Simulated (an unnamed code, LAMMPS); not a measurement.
## A ladder of settings on liquid Cu32Mg68 (at. %) at 1900 K (72 atoms)

One fixed geometry of liquid Cu32Mg68 (at. %) at 1900 K (72 atoms) is solved on a ladder of settings. A setting counts as converged where the r.m.s. difference of forces stays under 1 % of the r.m.s. force.

Main program and level: unnamed code; Kohn-Sham DFT, PBE, PAW (set soft_2), plane waves.

Report form: the programs' logs are mostly left out.

### 1. The structure

The cell holds 72 atoms: 23 Cu and 49 Mg. Its edges and angles: a = 12.223 Å, b = 12.223 Å, c = 12.223 Å, α = 90.0°, β = 90.0°, γ = 90.0°. 72 atoms (23 Cu, 49 Mg) placed at random at 2.85 g/cm³, melted at 2000 K for 10 ps at fixed volume with the MEAM Al-Si-Mg-Cu-Fe potential (Jelinek et al., Phys. Rev. B 85, 245102 (2012)). Snapshot at the end of a hold of 10 ps at 1900 K and zero pressure.

What the set-up can't give: The starting topology of bonds comes from the classical model, and needn't be the one that DFT or experiment would give. The electron count is odd and the run has no spin polarisation.

### 2. The classical run that made the cell

A classical potential supplies the starting structure, since it reaches far longer times than DFT.

This step: classical MD, MEAM Al-Si-Mg-Cu-Fe potential (Jelinek et al., Phys. Rev. B 85, 245102 (2012)) (LAMMPS 22 Jul 2025 - Update 4).

File in.lmp:

```
# melt-quench of Cu23Mg49
units metal
atom_style atomic
boundary p p p
region box block 0 11.5644 0 11.5644 0 11.5644
create_box 2 box
mass 1 63.5460   # Cu
mass 2 24.3050   # Mg
create_atoms 1 random 23 848272 NULL overlap 2.0 maxtry 2000
create_atoms 2 random 49 848279 NULL overlap 2.0 maxtry 2000
pair_style meam
pair_coeff * * library.meam AlS SiS MgS CuS FeS AlSiMgCuFe.meam CuS MgS
neigh_modify delay 0 every 1 check yes
thermo_style custom step time temp pe press density
thermo_modify norm yes
timestep 0.002
thermo 100
min_style cg
minimize 1e-4 1e-4 200 2000
reset_timestep 0
velocity all create 2000 848273 mom yes dist gaussian
fix lim all nve/limit 0.05
fix lan all langevin 2000 2000 0.2 848274 zero yes
thermo 500
run 1000 post no
unfix lim
unfix lan
thermo 833
fix md all nvt temp 2000 2000 0.2
run 5000 post no
unfix md
thermo 833
fix md all npt temp 2000 1900 0.2 iso 0 0 2
run 2500 post no
unfix md
compute msd all msd com yes
thermo 1250
fix md all npt temp 1900 1900 0.2 iso 0 0 2
run 5000 post no
print "== T1900: mean square displacement over the hold $(c_msd[4]:%.2f) A^2"
unfix md
uncompute msd
write_dump all custom T1900.dump id type xs ys zs modify sort id
```

Started as:

```
$ lmp -in in.lmp -log none -nocite
```

### 3. Plane-wave single point

This run is the reference for what follows, at a cutoff of 420 eV.

File input.yaml:

```yaml
crystal:
  lattice:
    - [12.22326, 0.0, 0.0]
    - [0.0, 12.22326, 0.0]
    - [0.0, 0.0, 12.22326]
  atoms:
    - { symbol: Cu, position: [0.20552, 0.54738, 0.07599] }
    - { symbol: Cu, position: [0.38148, 0.07975, 0.58885] }
    - { symbol: Cu, position: [0.04256, 0.97392, 0.43312] }
    - { symbol: Cu, position: [0.04048, 0.2986, 0.00131] }
    - { symbol: Cu, position: [0.01439, 0.32347, 0.16718] }
    - { symbol: Cu, position: [0.5733, 0.14936, 0.18848] }
    - { symbol: Cu, position: [0.99359, 0.77177, 0.68969] }
    - { symbol: Cu, position: [0.8502, 0.77949, 0.81847] }
[... 60 atom lines left out ...]
    - { symbol: Mg, position: [0.05608, 0.7173, 0.02351] }
    - { symbol: Mg, position: [0.43156, 0.3704, 0.28069] }
    - { symbol: Mg, position: [0.12046, 0.98082, 0.97296] }
    - { symbol: Mg, position: [0.39797, 0.80658, 0.23502] }
kpoints:
  mp_grid: { grid: [2, 2, 2] }
hamiltonian:
  xc: pbe
scf:
  occupations: { method: cold, width: 0.15 }
output:
  forces: true
  stress: true
  populations: intrinsic
  dos:
    method: { smearing: { sigma: 0.1 } }
    de: 0.1
    projected: { site_lists: { Cu: [Cu], Mg: [Mg] } }
  eigenvalues: true
  write_density: true
  write_potential: true
  volumetric_format: npy
```

Started as:

```
$ dft run input.yaml --threads 4 --pin off --max-ram 8192MiB --backend cpu --events-out ev --progress --plain --runs-dir out
```

It took 9.2 min on 4 threads of Arm Neoverse V1, shared host; peak memory 6.8 GiB.

The program notes that it cut back its work space to fit the memory limit.

Read from the output:

| Property | Result |
| --- | --- |
| free energy | -246611.6366 eV |
| free energy per atom | -3425.1616 eV/atom |
| SCF cycles | 11 |
| pressure | -0.217 GPa |
| r.m.s. force component | 0.7838 eV/Å |
| longest force | 3.481 eV/Å |
| Fermi energy | 5.152 eV |
| levels partly filled by over 2 per cent | 40 |

The r.m.s. force component of 0.78 eV/Å and the pressure of -0.22 GPa set the scale for the differences below.

### 4. Cutoff 300 eV

A lower cutoff means fewer plane waves; the question is what that does to the forces. It goes from 420 to 300 eV.

input.yaml, the sections that differ from step 3:

```yaml
output:
  forces: true
  stress: true
  populations: true
  dos:
    method: { smearing: { sigma: 0.08 } }
    de: 0.1
    projected: { site_lists: { Cu: [Cu], Mg: [Mg] } }
  eigenvalues: true
basis:
  ecutwfc: "300 eV"
# crystal, kpoints, hamiltonian, scf: as in step 3
```

The job ended after 5.6 min (4 threads; peak memory 5 GiB).

The program notes that the cutoff lies under the one recommended for these potentials.

Forces differ from the reference by 13 meV/Å r.m.s., 1.7 % of their size, over a tolerance of 1 %; the energy by +97 meV/atom and the pressure by +0.081 GPa. The setting is coarser than the default on purpose.

### 5. Γ point alone

Γ alone is the cheapest sampling; it is sound only if the cell is large enough.

input.yaml, the sections that differ from step 4:

```yaml
kpoints:
  mp_grid: { grid: [1, 1, 1] }
output:
  forces: true
  stress: true
  populations: true
  dos:
    method: { smearing: { sigma: 0.1 } }
    de: 0.1
    projected: { site_lists: { Cu: [Cu], Mg: [Mg] } }
  eigenvalues: true
# crystal, hamiltonian, scf: as in step 4
# basis: removed
```

Elapsed: 61 s, on 4 threads; peak memory 2.8 GiB; 3.9 min of CPU time.

Forces differ from the reference by 117 meV/Å r.m.s., 15 % of their size, far over a tolerance of 1 %; the energy by +29 meV/atom and the pressure by +0.39 GPa. The setting is coarser than the default on purpose.

### 6. Support functions medium

The cell is solved in localised support functions. The level medium gives here a grid of 54×54×54 points and a radius of 4.35 Å.

This step: Kohn-Sham DFT, PBE, PAW (set soft_2), localised support functions (medium) (unnamed code).

input.yaml, the sections that differ from step 5:

```yaml
kpoints:
  mp_grid: { grid: [2, 2, 2] }
scf:
  occupations: { method: cold, width: 0.15 }
  eigensolver: { kind: { support_functions: { accuracy: medium } } }
  max_iter: 150
output:
  forces: true
  stress: true
# crystal, hamiltonian: as in step 5
```

Elapsed: 5.5 min, on 4 threads; peak memory 3 GiB; 21 min of CPU time.

The program notes that the band table was not solved further than the SCF left it, the correction for the support functions is uncertain and it switched symmetry off.

Keys that differ from the reference: support_functions.accuracy = "medium" and scf.max_iter = 150.

Forces differ from the reference by 0.79 meV/Å r.m.s., 0.10 % of their size, well within a tolerance of 1 %; the energy by -1.2 meV/atom.

### 7. The ladder side by side

Each row is set against the plane-wave reference (Kohn-Sham DFT, PBE, PAW (set soft_2), plane waves; r.m.s. force component 0.784 eV/Å). Energies are set beside the reference only for runs with its functional, potentials and electron count. The program adds a Pulay correction for the finite basis to its stress, so pressure follows the cutoff otherwise than in a code without one. Times are for 4 threads of Arm Neoverse V1, shared host. The reference's time includes the DOS and grids, which some other runs skip.

| run | Δ force, r.m.s. (meV/Å) | share of r.m.s. force (%) | Δ energy (meV/atom) | Δ pressure (GPa) | cycles | time | host memory (GiB) |
| --- | --- | --- | --- | --- | --- | --- | --- |
| reference | - | - | - | - | 11 | 9.2 min | 6.8 |
| cutoff 300 eV | 13.0 | 1.65 | 96.7 | 0.0814 | 13 | 5.6 min | 5.0 |
| Γ point alone | 117 | 14.9 | 28.7 | 0.395 | 15 | 61 s | 2.8 |
| support functions medium | 0.788 | 0.101 | -1.24 | 0.0046 | 25 | 5.5 min | 3.0 |

### 8. The reference in detail

The comparisons rest on this run, so its electronic structure is set out here.

Neighbours are counted within 3.62 Å (Mg-Mg), 3.62 Å (Mg-Cu), 3.62 Å (Cu-Cu), cutoffs set anew for this text.

Length of the force by element and coordination:

| element | coordination | atoms | mean length of the force (eV/Å) | spread | least | most |
| --- | --- | --- | --- | --- | --- | --- |
| Cu | all | 23 | 1.31 | 0.936 | 0.186 | 3.48 |
| Cu | 6 | 5 | 0.757 | 0.521 | 0.292 | 1.66 |
| Cu | 7 | 4 | 1.84 | 0.967 | 1.01 | 3.48 |
| Cu | 8 | 5 | 0.892 | 0.432 | 0.304 | 1.61 |
| Cu | 9 | 5 | 1.54 | 1.19 | 0.186 | 2.97 |
| Cu | 10 | 4 | 1.69 | 0.822 | 0.465 | 2.74 |
| Mg | all | 49 | 1.04 | 0.636 | 0.151 | 3.06 |
| Mg | 4 | 2 | 0.916 | 0.641 | 0.275 | 1.56 |
| Mg | 5 | 2 | 1.43 | 0.793 | 0.632 | 2.22 |
| Mg | 6 | 12 | 1.09 | 0.781 | 0.161 | 3.06 |
| Mg | 7 | 9 | 1.04 | 0.483 | 0.151 | 1.90 |
| Mg | 8 | 16 | 1.13 | 0.610 | 0.322 | 2.34 |
| Mg | 9 | 6 | 0.586 | 0.306 | 0.236 | 1.08 |
| Mg | 10 | 2 | 1.17 | 0.114 | 1.05 | 1.28 |

Density of states as counts of states in windows of 1 eV (from the Fermi level), total and the larger projections:

| from (eV) | to (eV) | total | Cu d | Mg s | Cu s |
| --- | --- | --- | --- | --- | --- |
| -14 | -7 | 0.0 | 0.0 | 0.0 | 0.0 |
| -7 | -6 | 5.9 | 0.1 | 2.8 | 2.9 |
| -6 | -5 | 11.6 | 0.4 | 6.1 | 4.9 |
| -5 | -4 | 21.7 | 5.1 | 10.8 | 5.4 |
| -4 | -3 | 94.7 | 74.6 | 13.4 | 5.1 |
| -3 | -2 | 150.6 | 131.9 | 11.0 | 4.7 |
| -2 | -1 | 37.9 | 13.1 | 13.7 | 5.4 |
| -1 | 0 | 28.7 | 2.0 | 10.2 | 4.2 |
| 0 | 1 | 36.1 | 1.1 | 8.5 | 3.6 |
| 1 | 2 | 32.8 | 0.5 | 5.4 | 2.2 |
| 2 | 3 | 37.2 | 0.3 | 4.1 | 1.8 |

The stored curve holds about 351 of the 927 electrons; the rest, give or take the few that broadening carries across the Fermi level, lie in deeper levels below its range.

The levels nearest the highest filled one (over half full), pooled over k-points and spins:

| level less the highest filled one (eV) | occupation |
| --- | --- |
| -0.058 | 1.57 |
| -0.0421 | 1.42 |
| -0.0326 | 1.33 |
| -0.0265 | 1.27 |
| -0.0228 | 1.23 |
| 0 | 1.00 |
| 0.0202 | 0.809 |
| 0.0314 | 0.709 |
| 0.0331 | 0.695 |
| 0.0352 | 0.677 |
| 0.0395 | 0.641 |
| 0.0488 | 0.567 |

Electrostatic potential energy in the bc plane at fractional x = 0.029, with atoms of Cu and Mg within 0.2 Å of it. With pseudopotentials it is smooth inside the atoms' cores, unlike the true potential.

Values in eV, 13 rows by 16 columns, each cell a mean:
```
  4   7   8   3 -22 -17   0 -31 -20   3   2  -6   1   7   6   3
  7   4  -5   0   6   7   5   1   2   7   8   8   8   8   8   7
  7  -3 -43 -24   2  -4  -8   4   8   8   8   8   6   7   8   8
  8   4  -6  -1   2 -28 -38   0   7   4   2  -6 -28  -4   7   8
  9   8   7   8   7   1   0   6   6  -2  -5  -5 -21  -1   8   9
  8   8   7   8   9   8   8   8   8   5   4   3  -2   3   8   8
 -6   7   8   9   9   9   7   5   7   8   6  -9 -45 -16   1 -18
-22   7   9   9   9   7  -3 -27  -6   7   7   1 -12  -1  -5 -42
  4   7   8   9   9   7  -5 -33  -9   4   6   7   7   7   7   2
  1  -4   3   7   5   2   5   4  -1 -27 -17   4 -10 -26  -1   5
  1  -7   2   6 -21 -42  -5   7   1 -27 -18   3 -14 -33  -2   7
  7   6   7   7  -8 -19   2   8   7   5   2  -1   2   5   8   8
  5   8   8   2 -33 -27   2  -5  -2   5  -5 -41 -13   6   7   5
```
Columns run along b (12.2 Å; values clipped at the 3rd and 97th percentile), rows up along c (12.2 Å). Atoms in or near the plane, at fractional coordinates: Cu at (0.97, 0.43), Cu at (0.30, 0.00), Cu at (0.32, 0.17), Mg at (0.16, 0.80), Mg at (0.37, 0.73), Mg at (0.78, 0.48), Mg at (0.61, 0.22).

Valence density in the bc plane at fractional x = 0.029, with atoms of Cu and Mg within 0.2 Å of it. It is the smooth field of the valence electrons, not physical close to the nuclei.

Ten steps, logarithmic in the rise over the least value, from '0' (0 e/Å³) to '9' (38 e/Å³), each cell a mean:
```
0000000136862114651000012100000000
0000000012211002430000000000000000
0000000000000000000000000000000000
0000244100000000000000000000000000
0001587400000000000000000000000000
0000365200026630000000000111000000
0000000000047740000000002454200000
0000000000013310000000112575200000
0000000000000000000001111232100000
0000000000000000000000000110000000
0000000000000000000000000011000000
1000000000000000000000000476200011
5200000000000000000000001687301367
7300000000000002200000000243101489
4100000000000037730000000000000256
1000000000000036630000000000000011
0000000000000001100000000001100000
0000000000000000000255200124541100
0011000002443100000588400147962100
0000000014896200000255100125641000
0000000013785200000000000011110000
0000000001221100000000000000000000
0000000014531000000000035410000000
0000000148973101210000047510000000
```
Columns run along b (12.2 Å), rows up along c (12.2 Å). Atoms in or near the plane, at fractional coordinates: Cu at (0.97, 0.43), Cu at (0.30, 0.00), Cu at (0.32, 0.17), Mg at (0.16, 0.80), Mg at (0.37, 0.73), Mg at (0.78, 0.48), Mg at (0.61, 0.22).

### 9. Distances and neighbours

Bonds and neighbours are counted at the geometry of the runs.

Density 2.41 g/cm³, 25.36 Å³ an atom.

g(r), total and by pair (bins of 0.2 Å):

| r (Å) | total | Mg-Mg | Mg-Cu | Cu-Cu |
| --- | --- | --- | --- | --- |
| 2.00 | 0.07 | 0.00 | 0.00 | 0.64 |
| 2.20 | 0.45 | 0.00 | 0.90 | 0.53 |
| 2.40 | 1.07 | 0.10 | 1.68 | 2.87 |
| 2.60 | 1.25 | 0.71 | 1.63 | 2.09 |
| 2.80 | 1.97 | 1.55 | 2.71 | 0.71 |
| 3.00 | 1.62 | 1.39 | 1.80 | 1.84 |
| 3.20 | 1.43 | 1.79 | 1.25 | 0.52 |
| 3.40 | 0.80 | 1.06 | 0.66 | 0.23 |
| 3.60 | 0.61 | 0.85 | 0.40 | 0.42 |
| 3.80 | 0.91 | 1.12 | 0.58 | 1.35 |
| 4.00 | 1.04 | 1.10 | 1.09 | 0.52 |
| 4.20 | 0.94 | 1.00 | 0.88 | 0.92 |
| 4.40 | 0.86 | 0.97 | 0.77 | 0.70 |
| 4.60 | 0.76 | 0.74 | 0.91 | 0.13 |
| 4.80 | 1.10 | 1.13 | 1.15 | 0.73 |
| 5.00 | 1.07 | 0.94 | 1.31 | 0.56 |
| 5.20 | 1.11 | 0.91 | 1.35 | 1.01 |
| 5.40 | 1.00 | 0.87 | 0.90 | 1.99 |
| 5.60 | 0.97 | 0.91 | 0.99 | 1.23 |
| 5.80 | 1.10 | 1.02 | 1.21 | 0.98 |
| 6.00 | 1.00 | 1.01 | 1.00 | 0.98 |

Neighbours by pair of elements; one cutoff, the widest of the pairs' first minima of g(r), serves all pairs of this metal (cutoffs were set anew for this text, so counts can differ from the run's own analysis):

| pair A-B | cutoff (Å) | bonds | mean length (Å) | spread (Å) | shortest (Å) | B about A | A about B |
| --- | --- | --- | --- | --- | --- | --- | --- |
| Mg-Mg | 3.62 | 111 | 3.11 | 0.272 | 2.48 | 4.53 | 4.53 |
| Mg-Cu | 3.62 | 133 | 2.88 | 0.35 | 2.18 | 2.71 | 5.78 |
| Cu-Cu | 3.62 | 25 | 2.75 | 0.379 | 2.08 | 2.17 | 2.17 |

How many atoms have how many bonded neighbours:

| element | mean | 4 | 5 | 6 | 7 | 8 | 9 | 10 |
| --- | --- | --- | --- | --- | --- | --- | --- | --- |
| Cu | 7.96 | 0 | 0 | 5 | 4 | 5 | 5 | 4 |
| Mg | 7.25 | 2 | 2 | 12 | 9 | 16 | 6 | 2 |

Bond length by coordination (bonds to H left out):

| element | coordination | atoms | mean bond length (Å) |
| --- | --- | --- | --- |
| Cu | 6 | 5 | 2.77 |
| Cu | 7 | 4 | 2.78 |
| Cu | 8 | 5 | 2.80 |
| Cu | 9 | 5 | 2.94 |
| Cu | 10 | 4 | 2.87 |
| Mg | 4 | 2 | 3.08 |
| Mg | 5 | 2 | 2.89 |
| Mg | 6 | 12 | 3.00 |
| Mg | 7 | 9 | 3.02 |
| Mg | 8 | 16 | 3.01 |
| Mg | 9 | 6 | 3.09 |
| Mg | 10 | 2 | 3.05 |

By these cutoffs 33 % of Mg atoms have 8 bonded neighbours.

Local excerpt of 18 atoms (numbers count through the whole input) about Cu2, picked at random; x, y, z are measured from there.

| atom | x | y | z | distance (Å) | bonds | Fx | Fy | Fz (eV/Å) |
| --- | --- | --- | --- | --- | --- | --- | --- | --- |
| Cu2 | 0.00 | 0.00 | 0.00 | 0.00 | 8 | -0.20 | -0.60 | 0.84 |
| Mg64 | 0.81 | 0.81 | -2.17 | 2.46 | 10 | 0.34 | 0.15 | -0.99 |
| Cu17 | 0.87 | 0.25 | 2.34 | 2.51 | 8 | 0.73 | 1.27 | -0.67 |
| Cu13 | -1.70 | -2.02 | -0.18 | 2.65 | 9 | 0.28 | 0.41 | -0.07 |
| Mg46 | -2.69 | 0.69 | -0.14 | 2.78 | 6 | 0.04 | -0.28 | -0.06 |
| Mg31 | 1.65 | 2.27 | 0.49 | 2.84 | 9 | -0.24 | 0.28 | -0.27 |
| Cu16 | 0.47 | -2.55 | 1.40 | 2.94 | 10 | -0.58 | 2.01 | -1.77 |
| Mg39 | 2.12 | -1.78 | -1.05 | 2.96 | 9 | -0.20 | 0.12 | 0.11 |
| Mg34 | -0.85 | -1.07 | 2.95 | 3.26 | 8 | -1.11 | 0.01 | -0.65 |
| Cu19 | 0.76 | 2.58 | 2.79 | 3.88 | 8 | -0.30 | 0.70 | 0.18 |
| Mg66 | -1.31 | 3.65 | 0.67 | 3.93 | 7 | -0.05 | 0.12 | -0.08 |
| Mg62 | 2.92 | -0.93 | 2.72 | 4.10 | 6 | 1.12 | -0.23 | -0.46 |
| Mg53 | -1.98 | 2.20 | -2.85 | 4.11 | 8 | -0.30 | 0.01 | -0.12 |
| Mg24 | -1.72 | -2.68 | -2.67 | 4.15 | 8 | -0.92 | 0.32 | 0.28 |
| Mg49 | -1.93 | 1.92 | 3.17 | 4.18 | 8 | 1.32 | -0.02 | 0.42 |
| Mg42 | 4.14 | 0.89 | -0.02 | 4.23 | 6 | 0.00 | 0.10 | 0.12 |
| Cu12 | -0.71 | -0.64 | -4.19 | 4.29 | 10 | -0.82 | -0.67 | 1.18 |
| Mg65 | -2.72 | -2.76 | 2.01 | 4.36 | 7 | -0.48 | 0.11 | 0.54 |

The column of bonds counts only the pairs Mg-Mg within 3.62 Å, Mg-Cu within 3.62 Å, Cu-Cu within 3.62 Å; other neighbours, such as metal atoms beside each other in a compound, aren't counted, and periodic images can show an atom twice.

### 10. What came out

| Item | Value |
| --- | --- |
| free energy per atom | -3425.1616 eV/atom |
| pressure | -0.217 GPa |
| r.m.s. force component | 0.7838 eV/Å |
| wall time of the 4 DFT runs | 21 min |

**Reading.** No finished run tests a higher cutoff or a denser k-mesh on its own, so convergence there is open, and in a cell without a clear gap sampling can be the largest error. Of the numerical variants, support functions medium (0.10 %) stays within 1 % of the reference; cutoff 300 eV (1.7 %) and Γ point alone (15 %) lie over 1 %. Differences between support functions and plane waves include what basis error the plane-wave run still has.

40 levels are partly filled, by over 2 % (on the run's k-points), as in a metal. Counting bonds as in the table, 33 % of Mg atoms have 8 bonded neighbours.

Caveats: The force components of 0.78 eV/Å r.m.s. come partly from thermal motion and partly from the difference between the classical potential and DFT. The pressure of a single frame lacks the kinetic term.

[Logs are printed without paths, hosts, clocks, repeated set-up lines and the standing remarks that a program may print on its own settings, such as how far it seeks lower states.]

[Hosts, paths, dates, database ids (printed as entryN), source tags and the programs' standing remarks are cut or masked in the printed files.]
